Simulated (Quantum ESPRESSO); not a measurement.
# Bilayer T-TiS2: surface electronic structure, part 5 of 9

How far below the vacuum do the levels of bilayer T-TiS2 lie, and where along the normal do they sit?

Quantum ESPRESSO 7.5; DFT, PBE, plane waves, ultrasoft GBRV pseudopotentials, scalar-relativistic.

So far. Step 2 (The crystal that the slab is cut from: self-consistent …): The run ends at a pressure of 0.57 GPa, with forces up to 0.13 eV/Å. Step 4 (Projected DOS and spectra): The DOS rests on a finite mesh, so a small value at the Fermi level is uncertain. At the Fermi level the DOS is 0.49 states/eV a cell, a small value.

## 6. Self-consistent run

The self-consistent run comes first.

The input, scf.in:

```
&control
  calculation = 'scf'
  prefix = 'pes'
  outdir = './tmp'
  pseudo_dir = './pp'
  tprnfor = .true.
/
&system
  ibrav = 0
  nat = 6
  ntyp = 2
  ecutwfc = 40.0
  ecutrho = 200.0
  occupations = 'smearing'
  nbnd = 32
  smearing = 'fd'
  degauss = 0.00367
/
&electrons
  conv_thr = 6e-09
  mixing_beta = 0.3
  electron_maxstep = 120
  mixing_mode = 'local-TF'
/
ATOMIC_SPECIES
S 32.0600 s_pbe_v1.4.uspp.F.UPF
Ti 47.8670 ti_pbe_v1.4.uspp.F.UPF
CELL_PARAMETERS angstrom
 3.425741900 0.000000000 0.000000000
 -1.712870950 2.966778130 0.000000000
 0.000000000 0.000000000 23.878948940
ATOMIC_POSITIONS crystal
S 0.666666670 0.333333330 0.675354620
Ti 0.333333330 0.666666670 0.616337610
S 0.000000000 0.000000000 0.557637420
S 0.666666670 0.333333330 0.442318590
Ti 0.333333330 0.666666670 0.383602180
S 0.000000000 0.000000000 0.324600580
K_POINTS automatic
12 12 1 0 0 0
```

On the command line:

```console
$ OMP_NUM_THREADS=1 mpirun -n 8 pw.x -nk 8 -in scf.in > scf.out
```

The program printed:

```text
[banner, memory and clock lines left out]
Program PWSCF v.7.5 starts

          URL

     Message from routine setup:
     using ibrav=0 with symmetry is DISCOURAGED, use correct ibrav instead

     G-vector sticks info

     bravais-lattice index     =            0
     lattice parameter (alat)  =       6.4737  a.u.
     unit-cell volume          =    1637.7647 (a.u.)^3
     number of atoms/cell      =            6
     number of atomic types    =            2
     number of electrons       =        48.00
     number of Kohn-Sham states=           32
     kinetic-energy cutoff     =      40.0000  Ry
     charge density cutoff     =     200.0000  Ry
     scf convergence threshold =      6.0E-09
     mixing beta               =       0.3000
     number of iterations used =            8  local-TF  mixing
     Exchange-correlation=  SLA  PW   PBX  PBC
                           (   1   4   3   4   0   0   0)

     celldm(1)=   6.473714  celldm(2)=   0.000000  celldm(3)=   0.000000
     celldm(4)=   0.000000  celldm(5)=   0.000000  celldm(6)=   0.000000

     crystal axes: (cart. coord. in units of alat)
               a(1) = (   1.000000   0.000000   0.000000 )
               a(2) = (  -0.500000   0.866025   0.000000 )
               a(3) = (   0.000000   0.000000   6.970446 )

     reciprocal axes: (cart. coord. in units 2 pi/alat)
               b(1) = (  1.000000  0.577351 -0.000000 )
               b(2) = (  0.000000  1.154701  0.000000 )
               b(3) = (  0.000000 -0.000000  0.143463 )

     PseudoPot. # 1 for S  read from file:
     ./pp/s_pbe_v1.4.uspp.F.UPF
     Pseudo is Ultrasoft + core correction, Zval =  6.0
     Generated by new atomic code, or converted to UPF format
     Using radial grid of  907 points,  6 beta functions with:
                l(1) =   0
                l(2) =   0
                l(3) =   1
                l(4) =   1
                l(5) =   2
                l(6) =   2
     Q(r) pseudized with  8 coefficients,  rinner =    1.300   1.300   1.300
                                                       1.300   1.300

     PseudoPot. # 2 for Ti read from file:
     ./pp/ti_pbe_v1.4.uspp.F.UPF
     Pseudo is Ultrasoft + core correction, Zval = 12.0
     Generated by new atomic code, or converted to UPF format
     Using radial grid of  851 points,  6 beta functions with:
                l(1) =   0
                l(2) =   0
                l(3) =   1
                l(4) =   1
                l(5) =   2
                l(6) =   2
     Q(r) pseudized with  6 coefficients,  rinner =    1.000   1.000   1.000
                                                       1.000   1.000

     atomic species   valence    mass     pseudopotential
     S                 6.00    32.06000     S ( 1.00)
     Ti               12.00    47.86700     Ti( 1.00)

      6 Sym. Ops. (no inversion) found

   Cartesian axes

     site n.     atom                  positions (alat units)
         1        S      tau(   1) = (   0.5000000   0.2886750   4.7075229  )
         2        Ti     tau(   2) = (  -0.0000000   0.5773500   4.2961480  )
         3        S      tau(   3) = (   0.0000000   0.0000000   3.8869815  )
         4        S      tau(   4) = (   0.5000000   0.2886750   3.0831578  )
         5        Ti     tau(   5) = (  -0.0000000   0.5773500   2.6738783  )
         6        S      tau(   6) = (   0.0000000   0.0000000   2.2626108  )

     number of k points=    19  Fermi-Dirac smearing, width (Ry)=  0.0037
                       cart. coord. in units 2pi/alat
        k(    1) = (   0.0000000   0.0000000   0.0000000), wk =   0.0138889
        k(    2) = (   0.0000000   0.0962251   0.0000000), wk =   0.0833333
        k(    3) = (   0.0000000   0.1924502   0.0000000), wk =   0.0833333
        k(    4) = (   0.0000000   0.2886753   0.0000000), wk =   0.0833333
        k(    5) = (   0.0000000   0.3849004   0.0000000), wk =   0.0833333
        k(    6) = (   0.0000000   0.4811254   0.0000000), wk =   0.0833333
        k(    7) = (   0.0000000  -0.5773505   0.0000000), wk =   0.0416667
        k(    8) = (   0.0833333   0.1443376   0.0000000), wk =   0.0833333
        k(    9) = (   0.0833333   0.2405627   0.0000000), wk =   0.1666667
        k(   10) = (   0.0833333   0.3367878   0.0000000), wk =   0.1666667
        k(   11) = (   0.0833333   0.4330129   0.0000000), wk =   0.1666667
        k(   12) = (   0.0833333   0.5292380   0.0000000), wk =   0.1666667
        k(   13) = (   0.1666667   0.2886753   0.0000000), wk =   0.0833333
        k(   14) = (   0.1666667   0.3849004   0.0000000), wk =   0.1666667
        k(   15) = (   0.1666667   0.4811254   0.0000000), wk =   0.1666667
        k(   16) = (   0.1666667   0.5773505   0.0000000), wk =   0.0833333
        k(   17) = (   0.2500000   0.4330129   0.0000000), wk =   0.0833333
        k(   18) = (   0.2500000   0.5292380   0.0000000), wk =   0.1666667
        k(   19) = (   0.3333333   0.5773505   0.0000000), wk =   0.0277778

     Dense  grid:    78473 G-vectors     FFT dimensions: (  30,  30, 216)

     Smooth grid:    55855 G-vectors     FFT dimensions: (  27,  27, 192)

     Check: negative core charge=   -0.000002

     Initial potential from superposition of free atoms

     starting charge      45.9998, renormalised to      48.0000

     negative rho (up, down):  6.118E-03 0.000E+00
     Starting wfcs are   36 randomized atomic wfcs

     per-process dynamical memory:    82.8 Mb

     Self-consistent Calculation

     iteration #  1     ecut=    40.00 Ry     beta= 0.30
     Davidson diagonalization with overlap
     ethr =  1.00E-02,  avg # of iterations =  2.4

     Threshold (ethr) on eigenvalues was too large:
     Diagonalizing with lowered threshold

     Davidson diagonalization with overlap
     ethr =  6.63E-04,  avg # of iterations =  2.0

     negative rho (up, down):  4.957E-03 0.000E+00

     total energy              =    -335.53631662 Ry
     estimated scf accuracy    <       0.40060439 Ry

     iteration #  2     ecut=    40.00 Ry     beta= 0.30
     Davidson diagonalization with overlap
     ethr =  8.35E-04,  avg # of iterations =  1.0

     negative rho (up, down):  3.610E-03 0.000E+00

     total energy              =    -335.45125607 Ry
     estimated scf accuracy    <       0.26553352 Ry

     iteration #  3     ecut=    40.00 Ry     beta= 0.30
     Davidson diagonalization with overlap
     ethr =  5.53E-04,  avg # of iterations =  2.0

     negative rho (up, down):  3.255E-03 0.000E+00

     total energy              =    -335.46251371 Ry
     estimated scf accuracy    <       0.07593924 Ry

[...]
iteration #  9     ecut=    40.00 Ry     beta= 0.30
     Davidson diagonalization with overlap
     ethr =  3.58E-06,  avg # of iterations =  3.4

     negative rho (up, down):  4.677E-03 0.000E+00

     total energy              =    -335.46349363 Ry
     estimated scf accuracy    <       0.00071730 Ry

     iteration # 10     ecut=    40.00 Ry     beta= 0.30
     Davidson diagonalization with overlap
     ethr =  1.49E-06,  avg # of iterations =  5.1

     negative rho (up, down):  6.572E-03 0.000E+00

     total energy              =    -335.46350765 Ry
     estimated scf accuracy    <       0.00150438 Ry

     iteration # 11     ecut=    40.00 Ry     beta= 0.30
     Davidson diagonalization with overlap
     ethr =  1.49E-06,  avg # of iterations =  3.6

     negative rho (up, down):  5.721E-03 0.000E+00

     total energy              =    -335.46371537 Ry
     estimated scf accuracy    <       0.00007718 Ry

     iteration # 12     ecut=    40.00 Ry     beta= 0.30
     Davidson diagonalization with overlap
     ethr =  1.61E-07,  avg # of iterations =  2.2

     negative rho (up, down):  5.373E-03 0.000E+00

     total energy              =    -335.46374380 Ry
     estimated scf accuracy    <       0.00002821 Ry

     iteration # 13     ecut=    40.00 Ry     beta= 0.30
     Davidson diagonalization with overlap
     ethr =  5.88E-08,  avg # of iterations =  2.3

     negative rho (up, down):  5.744E-03 0.000E+00

     total energy              =    -335.46374072 Ry
     estimated scf accuracy    <       0.00003253 Ry

     iteration # 14     ecut=    40.00 Ry     beta= 0.30
     Davidson diagonalization with overlap
     ethr =  5.88E-08,  avg # of iterations =  1.0

     negative rho (up, down):  5.864E-03 0.000E+00

     total energy              =    -335.46373802 Ry
     estimated scf accuracy    <       0.00001048 Ry

     iteration # 15     ecut=    40.00 Ry     beta= 0.30
     Davidson diagonalization with overlap
     ethr =  2.18E-08,  avg # of iterations =  2.7

     negative rho (up, down):  5.813E-03 0.000E+00

     total energy              =    -335.46374038 Ry
     estimated scf accuracy    <       0.00000208 Ry

     iteration # 16     ecut=    40.00 Ry     beta= 0.30
     Davidson diagonalization with overlap
     ethr =  4.33E-09,  avg # of iterations =  2.0

     negative rho (up, down):  5.855E-03 0.000E+00

     total energy              =    -335.46374070 Ry
     estimated scf accuracy    <       0.00000009 Ry

     iteration # 17     ecut=    40.00 Ry     beta= 0.30
     Davidson diagonalization with overlap
     ethr =  1.91E-10,  avg # of iterations =  3.8

     negative rho (up, down):  5.862E-03 0.000E+00

     total energy              =    -335.46374072 Ry
     estimated scf accuracy    <       0.00000003 Ry

     iteration # 18     ecut=    40.00 Ry     beta= 0.30
     Davidson diagonalization with overlap
     ethr =  5.57E-11,  avg # of iterations =  3.5

     negative rho (up, down):  5.858E-03 0.000E+00

     total energy              =    -335.46374072 Ry
     estimated scf accuracy    <       0.00000006 Ry

     iteration # 19     ecut=    40.00 Ry     beta= 0.30
     Davidson diagonalization with overlap
     ethr =  5.57E-11,  avg # of iterations =  2.0

     negative rho (up, down):  5.860E-03 0.000E+00

     End of self-consistent calculation

          k = 0.0000 0.0000 0.0000 (  7075 PWs)   bands (ev):

   -57.0683 -57.0680 -33.2982 -33.2979 -33.2495 -33.2495 -33.2492 -33.2492
   -13.0797 -12.8311 -11.8350 -11.5120  -4.4147  -3.5584  -2.2288  -2.2288
    -2.1993  -2.1993  -1.2282  -0.0128   0.5153   0.5153   0.6229   0.6229
     1.0542   1.0542   1.0654   1.0654   1.6706   2.0254   4.1489   4.1490

          k = 0.0000 0.0962 0.0000 (  7065 PWs)   bands (ev):

   -57.0675 -57.0672 -33.2966 -33.2963 -33.2578 -33.2575 -33.2514 -33.2511
   -12.9998 -12.7526 -11.8050 -11.4935  -4.3263  -3.4874  -2.5072  -2.3838
    -2.2032  -2.1665  -0.9404  -0.1898  -0.0497   0.0921   0.1361   0.2444
     1.2237   1.2354   1.4117   1.4370   1.8107   2.1828   3.8893   4.0363

          k = 0.0000 0.1925 0.0000 (  7037 PWs)   bands (ev):

   -57.0654 -57.0651 -33.2922 -33.2919 -33.2806 -33.2803 -33.2565 -33.2562
   -12.7711 -12.5287 -11.7209 -11.4432  -4.0850  -3.3220  -2.9719  -2.6831
    -2.1430  -2.0879  -1.2934  -1.1431  -0.5723  -0.3491  -0.2272   0.1114
     1.1723   1.2054   1.8254   1.8580   2.0605   2.3929   3.5409   3.6737

          k = 0.0000 0.2887 0.0000 (  7023 PWs)   bands (ev):

   -57.0626 -57.0623 -33.3117 -33.3114 -33.2859 -33.2855 -33.2636 -33.2633
   -12.4284 -12.1976 -11.5994 -11.3758  -3.8428  -3.3401  -3.2255  -2.8645
    -2.3493  -2.1138  -2.0977  -2.0175  -0.7055  -0.6070  -0.5685  -0.1331
     0.9961   1.0757   2.0401   2.0940   2.2362   2.4938   3.4533   3.8501

          k = 0.0000 0.3849 0.0000 (  7003 PWs)   bands (ev):

[...]
k = 0.0000 0.4811 0.0000 (  6982 PWs)   bands (ev):

[...]
k = 0.0000-0.5774 0.0000 (  6942 PWs)   bands (ev):

[...]
k = 0.0833 0.1443 0.0000 (  7049 PWs)   bands (ev):

[...]
k = 0.0833 0.2406 0.0000 (  7028 PWs)   bands (ev):

[...]
k = 0.0833 0.3368 0.0000 (  7014 PWs)   bands (ev):

[...]
k = 0.0833 0.4330 0.0000 (  6977 PWs)   bands (ev):

[...]
k = 0.0833 0.5292 0.0000 (  6952 PWs)   bands (ev):

[...]
k = 0.1667 0.2887 0.0000 (  7021 PWs)   bands (ev):

[...]
k = 0.1667 0.3849 0.0000 (  6987 PWs)   bands (ev):

[...]
k = 0.1667 0.4811 0.0000 (  6968 PWs)   bands (ev):

[...]
k = 0.1667 0.5774 0.0000 (  6978 PWs)   bands (ev):

[...]
k = 0.2500 0.4330 0.0000 (  6969 PWs)   bands (ev):

[...]
k = 0.2500 0.5292 0.0000 (  6992 PWs)   bands (ev):

   -57.0559 -57.0557 -33.3503 -33.3500 -33.3145 -33.3142 -33.2715 -33.2712
   -11.4109 -11.3072 -11.2331 -11.2273  -3.9939  -3.9718  -3.6621  -3.4498
    -2.9552  -2.8260  -2.2127  -2.0812  -1.9679  -1.6797  -1.5523  -1.4228
     1.5943   1.6615   2.0985   2.2091   2.2489   2.3072   3.5179   3.7476

          k = 0.3333 0.5774 0.0000 (  6966 PWs)   bands (ev):

   -57.0556 -57.0553 -33.3350 -33.3348 -33.3347 -33.3344 -33.2707 -33.2704
   -11.3146 -11.3137 -11.1987 -11.1973  -3.7318  -3.7312  -3.5926  -3.4664
    -3.4652  -3.2952  -2.1866  -1.8896  -1.8893  -1.8071  -1.6320  -1.6319
     1.6945   1.7087   2.1365   2.1367   2.3019   2.3022   3.6908   3.6910

     the Fermi energy is     0.6058 ev

!    total energy              =    -335.46374072 Ry
     estimated scf accuracy    <          1.7E-09 Ry
     smearing contrib. (-TS)   =      -0.00035560 Ry
     internal energy E=F+TS    =    -335.46338512 Ry

     The total energy is F=E-TS. E is the sum of the following terms:
     one-electron contribution =   -2064.95382741 Ry
     hartree contribution      =    1035.84381178 Ry
     xc contribution           =     -69.80549382 Ry
     ewald contribution        =     763.45212433 Ry

     convergence has been achieved in  19 iterations

     negative rho (up, down):  5.860E-03 0.000E+00

     Forces acting on atoms (cartesian axes, Ry/au):

     atom    1 type  1   force =     0.00000000   -0.00000000    0.00389290
     atom    2 type  2   force =     0.00000000   -0.00000000    0.00288433
     atom    3 type  1   force =     0.00000000    0.00000000    0.00102167
     atom    4 type  1   force =     0.00000000   -0.00000000   -0.00112632
     atom    5 type  2   force =     0.00000000   -0.00000000   -0.00268563
     atom    6 type  1   force =     0.00000000    0.00000000   -0.00398694

     Total force =     0.006992     Total SCF correction =     0.000134

     XML data file, charge density, pseudopotentials, collected wavefunctions

                                        0.00s GPU  (     208 calls)
```

Run time: 31 s. Hardware: 8 MPI ranks of Arm Neoverse V2, shared host.

This step gave:

| Item | Value |
| --- | --- |
| free energy | -4564.2167 eV |
| Fermi energy | 0.6058 eV |

## 7. Planar potential and vacuum level

pp.x writes the bare plus Hartree potential and average.x takes its planar mean, whose flat part in the vacuum is the vacuum level.

The input, pp.in:

```
&inputpp
  prefix = 'pes'
  outdir = './tmp'
  filplot = 'v.dat'
  plot_num = 11
/
```

The input, average.in:

```
1
v.dat
1.0
400
3
3.779
```

On the command line:

```console
$ OMP_NUM_THREADS=1 pp.x -in pp.in > pp.out
$ OMP_NUM_THREADS=1 average.x < average.in > average.out
```

The program printed:

```text
[banner, memory and clock lines left out]
Program POST-PROC v.7.5 starts

          URL

     ./tmp/pes.save/

     IMPORTANT: XC functional enforced from input :
     Exchange-correlation= PBE
                           (   1   4   3   4   0   0   0)
     Any further DFT definition will be discarded
     Please, verify this is what you really want

     G-vector sticks info

     Check: negative core charge=   -0.000002

     negative rho (up, down):  5.860E-03 0.000E+00

     Calling punch_plot, plot_num =  11
     Writing data to file  v.dat
     Message from routine chdens:
     namelist plot not found or invalid, exiting
```

Run time: 1.9 s. Hardware: 1 MPI rank.

From the Fermi level. Planar mean, electrostatic potential against z:

| z (Å) | planar mean, electrostatic potential (eV) |
| --- | --- |
| 0.0 | 5.86 |
| 0.5 | 5.86 |
| 1.0 | 5.86 |
| 1.5 | 5.86 |
| 2.0 | 5.86 |
| 2.5 | 5.86 |
| 3.0 | 5.86 |
| 3.5 | 5.86 |
| 4.0 | 5.86 |
| 4.5 | 5.85 |
| 5.0 | 5.85 |
| 5.5 | 5.82 |
| 6.0 | 5.68 |
| 6.5 | 5.01 |
| 7.0 | 1.74 |
| 7.5 | -8.24 |
| 8.0 | -9.92 |
| 8.5 | -6.12 |
| 9.0 | -13.3 |
| 9.5 | -10.8 |
| 10.0 | -6.31 |
| 10.5 | -11.2 |
| 11.0 | -4.41 |
| 11.5 | 3.33 |
| 12.0 | 4.63 |
| 12.5 | 2.30 |
| 13.0 | -7.10 |
| 13.5 | -10.6 |
| 14.0 | -6.00 |
| 14.5 | -12.7 |
| 15.0 | -11.7 |
| 15.5 | -5.81 |
| 16.0 | -10.9 |
| 16.5 | -5.75 |
| 17.0 | 3.04 |
| 17.5 | 5.28 |
| 18.0 | 5.74 |
| 18.5 | 5.83 |
| 19.0 | 5.85 |
| 19.5 | 5.85 |
| 20.0 | 5.86 |
| 20.5 | 5.86 |
| 21.0 | 5.86 |
| 21.5 | 5.86 |
| 22.0 | 5.86 |
| 22.5 | 5.86 |
| 23.0 | 5.86 |
| 23.5 | 5.86 |

(Part 5 of 9 ends here.)

[Logs are printed without paths, hosts, clocks, repeated set-up lines and the standing remarks that a program may print on its own settings, such as how far it seeks lower states.]

[Hosts, paths, dates, database ids (printed as entryN), source tags and the programs' standing remarks are cut or masked in the printed files.]

[Maps of the electrostatic potential energy from the unnamed code leave out the sawtooth potential of an applied field or a dipole correction, so their vacuum need not be flat; work functions include it.]
